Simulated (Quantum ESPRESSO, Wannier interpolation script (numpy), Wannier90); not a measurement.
# Strain and the Hall conductivities of Ga2Pt, part 2 of 2

Aim: follow the Hall conductivities of Ga2Pt as the cell is strained.

Quantum ESPRESSO and Wannier90; PBE, plane waves, spinors with spin–orbit coupling; Wannier interpolation.

So far. Step 6 (Interpolation on dense meshes): On the meshes from coarse to fine the spin Hall component z:xy at 300 K reads 580, 574 and 575 (hbar/e) S/cm. The last step changes it by under 1 %, so at the Fermi energy the sum has settled for this model. Step 7 (SCF on spinors, Quantum ESPRESSO): The run, held to time reversal, converged; its Fermi energy lies at 15.96 eV on this program's zero.

The database entry behind the starting cell differs from later determinations by our own check (0.1 to 0.3 % short, probably kX units), so it need not match the best structure at ambient conditions.

## 9. Sums over the zone

Level of this step: Wannier interpolation of PBE plane-wave DFT on spinors with spin-orbit coupling, PseudoDojo norm-conserving fully relativistic potentials; rigid bands, intrinsic parts (Wannier interpolation script (numpy)).

The same sums are made on Wannier90's model.

berry.in

```
seed = w
model = wannier90
reduce_mesh = true
fermi_energy = 15.96005
temperature = 300
threads = 8
electrons = 16
meshes = 28 28 28  64 64 64  92 92 92
outer_window = 4.13 46.93
frozen_window = 4.13 18.96
l_leaves_out = 6  # p shells of the metals
broadening = 0.05
```

Launch:

```sh
> python berry.py berry.in
```

The program printed:

```text
Wannier interpolation of Berry-phase quantities

 bands 70, functions 34, k-points 64 (4 4 4), neighbours 8
 states in the outer window: 62 to 68; frozen: 14 to 20
 subspace: Omega_I = 32.4774 A^2 [...]; least singular value of the projections 1.98e-01; [...]; share on the trial orbitals 0.9382
 total spread 56.3997 A^2
   n      centre (A)                     spread (A^2)
   1    1.4476    1.4476    1.4476     1.5014
   2    1.4476    1.4476    1.4476     1.5014
   3    1.4476    1.4476    1.4476     1.7312
   4    1.4476    1.4476    1.4476     1.7312
   5    1.4476    1.4476    1.4476     1.7312
   6    1.4476    1.4476    1.4476     1.7312
[...]
sums are averaged over 96 operations of the point group (48 with time reversal)
 Fermi level of the model for 16 electrons at 300 K: 15.9995 eV (+39 meV from the typed one)
 model ready after 8 s

 anomalous Hall conductivity at the Fermi level (S/cm)
   mesh            T = 0: yz          zx          xy    |  T: yz          zx          xy       seconds   points summed
   28   28   28          0.0         0.0         0.0  |         0.0         0.0         0.0      16.7     21952
   64   64   64          0.0         0.0         0.0  |         0.0         0.0         0.0       8.1      9280
   92   92   92          0.0         0.0         0.0  |         0.0         0.0         0.0      18.2     23296
 mesh 28 28 28: spin Hall z:xy x:yz y:zx     578.7     578.7     578.7; orbital     277.1     277.1     277.1; Nernst   0.000   0.000   0.000
 mesh 64 64 64: spin Hall z:xy x:yz y:zx     572.1     572.1     572.1; orbital     277.4     277.4     277.4; Nernst   0.000   0.000   0.000
 mesh 92 92 92: spin Hall z:xy x:yz y:zx     572.2     572.2     572.2; orbital     277.5     277.5     277.5; Nernst   0.000   0.000   0.000
 largest part removed by the averaging on the shifted mesh 28 28 28 (noise of model and mesh): ahc 0, shc 5, ohc 1

 at the Fermi level, T = 300 K: states below 16.000, density of states 1.049 /eV a cell
[...]
plasma energies xx yy zz (eV):    8.260    8.260    8.260
[...]
spin Hall conductivity ((hbar/e) S/cm); rows current, columns field
   x         0.0        0.0        0.0
             0.0        0.0      572.2
             0.0     -572.2        0.0
   y         0.0        0.0     -572.2
             0.0        0.0        0.0
           572.2        0.0        0.0
   z         0.0      572.2        0.0
          -572.2        0.0        0.0
             0.0        0.0        0.0
 orbital (atom-centred) Hall conductivity ((hbar/e) S/cm); rows current, columns field
   x         0.0        0.0        0.0
             0.0        0.0      277.5
             0.0     -277.5        0.0
   y         0.0        0.0     -277.5
             0.0        0.0        0.0
           277.5        0.0        0.0
   z         0.0      277.5        0.0
          -277.5        0.0        0.0
             0.0        0.0        0.0
[...]
done after 51 s
```

Wall time 52 s (8 threads of Arm Neoverse V1, shared host); peak memory 0.39 GiB; 6.3 min of CPU time.

Counting electrons on the dense mesh moves the Fermi energy by +39 meV from the typed one; the mesh and smearing of the self-consistent run and the miss of the model all enter. All sums of the script use the moved value.

The model follows the run's bands within 1.5 eV of the Fermi energy to 14 meV r.m.s. and 49 meV at worst, inside the 50 and 400 meV that were set as limits.

On the meshes from coarse to fine the spin Hall component z:xy at 300 K reads 579, 572 and 572 (hbar/e) S/cm. The last step changes it by under 1 %, so at the Fermi energy the sum has settled for this model.

## 10. The other members

The remaining members follow the same steps, on meshes that follow the cell. Their meshes and the values on the three meshes of the zone sum are listed; a run whose values don't stand shows the reason.

| run | SCF mesh | Wannier mesh | finest sum | spin Hall value on the three meshes |
| --- | --- | --- | --- | --- |
| volume strain -0.020 | 6×6×6 | 4×4×4 | 92×92×92 | 570, 563, 562 |
| volume strain +0.040 | 6×6×6 | 4×4×4 | 92×92×92 | 592, 589, 591 |
| volume strain +0.080 | 6×6×6 | 4×4×4 | 88×88×88 | 606, 608, 609 |

## 11. Side by side

| run | spin Hall conductivity ((hbar/e) S/cm) | miss along the path near the Fermi energy, r.m.s. (eV) |
| --- | --- | --- |
| unstrained | 575 | 0.0136 |
| volume strain -0.060 | 572 | 0.0139 |
| volume strain -0.020 | 562 | 0.0161 |
| volume strain +0.040 | 591 | 0.0116 |
| volume strain +0.080 | 609 | 0.0116 |

The runs together, line z:xy. Table of spin Hall conductivity, z:xy by shift of the Fermi energy, zero at the neutral filling; values in (hbar/e) S/cm:

| shift of the Fermi energy (eV) | unstrained | volume strain -0.060 | volume strain -0.020 | volume strain +0.040 | volume strain +0.080 |
| --- | --- | --- | --- | --- | --- |
| -1.4 | 555 | 554 | 560 | 547 | 543 |
| -1.2 | 534 | 542 | 539 | 523 | 514 |
| -1.0 | 518 | 535 | 523 | 506 | 495 |
| -0.8 | 508 | 530 | 511 | 496 | 484 |
| -0.6 | 505 | 532 | 508 | 494 | 483 |
| -0.4 | 516 | 541 | 515 | 508 | 500 |
| -0.2 | 538 | 555 | 533 | 538 | 542 |
| 0.0 | 575 | 572 | 562 | 591 | 609 |
| 0.2 | 627 | 594 | 603 | 661 | 686 |
| 0.4 | 692 | 618 | 655 | 728 | 701 |
| 0.6 | 745 | 646 | 714 | 721 | 650 |
| 0.8 | 711 | 667 | 714 | 637 | 526 |
| 1.0 | 577 | 618 | 618 | 478 | 506 |
| 1.2 | 379 | 487 | 411 | 408 | 451 |
| 1.4 | 296 | 271 | 290 | 327 | 366 |

The three components z:xy, x:yz and y:zx, in (ħ/e) S/cm:

| run | z:xy | x:yz | y:zx |
| --- | --- | --- | --- |
| unstrained | 575 | 575 | 575 |
| volume strain -0.060 | 572 | 572 | 572 |
| volume strain -0.020 | 562 | 562 | 562 |
| volume strain +0.040 | 591 | 591 | 591 |
| volume strain +0.080 | 609 | 609 | 609 |

## 12. A fit, tried on a run left out

If no state crosses the Fermi energy abruptly, the value should move smoothly with the strain ε, and a parabola σ = c0 + c1 ε + c2 ε² should hold the slope and its change. Runs flagged as in doubt, or whose last mesh step exceeds 10 %, are not used. The run “unstrained” is left out of the fit.

| ε | computed ((hbar/e) S/cm) | fit | residual |
| --- | --- | --- | --- |
| -0.060 | 572 | 570 | 2 |
| -0.020 | 562 | 568 | -6 |
| 0.040 | 591 | 585 | 6 |
| 0.080 | 609 | 611 | -2 |

Least squares gives c0 = 570.7, c1 = 228.3 and c2 = 3500 (hbar/e) S/cm, with an r.m.s. residual of 4.3. At ε = 0.000 the fit gives (570.7) + (228.3) × (0.000) + (3500) × (0.000)² = 571, and the run left out has 575.

## 13. Results

```yaml
spin_hall_conductivity_z_xy_unstrained: 575 (hbar/e) S/cm
spin_hall_conductivity_z_xy_volume_strain_minus_0p060: 572 (hbar/e) S/cm
spin_hall_conductivity_z_xy_volume_strain_minus_0p020: 562 (hbar/e) S/cm
spin_hall_conductivity_z_xy_volume_strain_plus_0p040: 591 (hbar/e) S/cm
spin_hall_conductivity_z_xy_volume_strain_plus_0p080: 609 (hbar/e) S/cm
```

In words: The three components, equal by symmetry, span 562 to 609 (ħ/e) S/cm over the 5 runs whose values stand. Atoms moved with the cell and were not relaxed. The residuals aren't small against the spread, which can be noise of the meshes and models or real steps; the runs don't tell which. The fit misses the run left out by 4 (hbar/e) S/cm, against a spread of 47 over the series. All runs share the errors of the recipe, which such a test can't show. Only the intrinsic part is computed; wherever there are carriers, scattering adds side-jump and skew parts of either sign.

[Logs and program files are shortened in this print: banners, set-up blocks, solver, clock and traceback lines can be left out without a mark of their own.]

[Logs are printed without paths, hosts, clocks, repeated set-up lines and the standing remarks that a program may print on its own settings, such as how far it seeks lower states.]

[Hosts, paths, dates, database ids (printed as entryN), source tags and the programs' standing remarks are cut or masked in the printed files.]

[Where a cell is said to come from a database of computed structures, the database is the Materials Project.]

[Lattice constants of own cells that a recipe calls measured were typed without a cited source.]

[This study's Quantum ESPRESSO runs used version 7.5.]
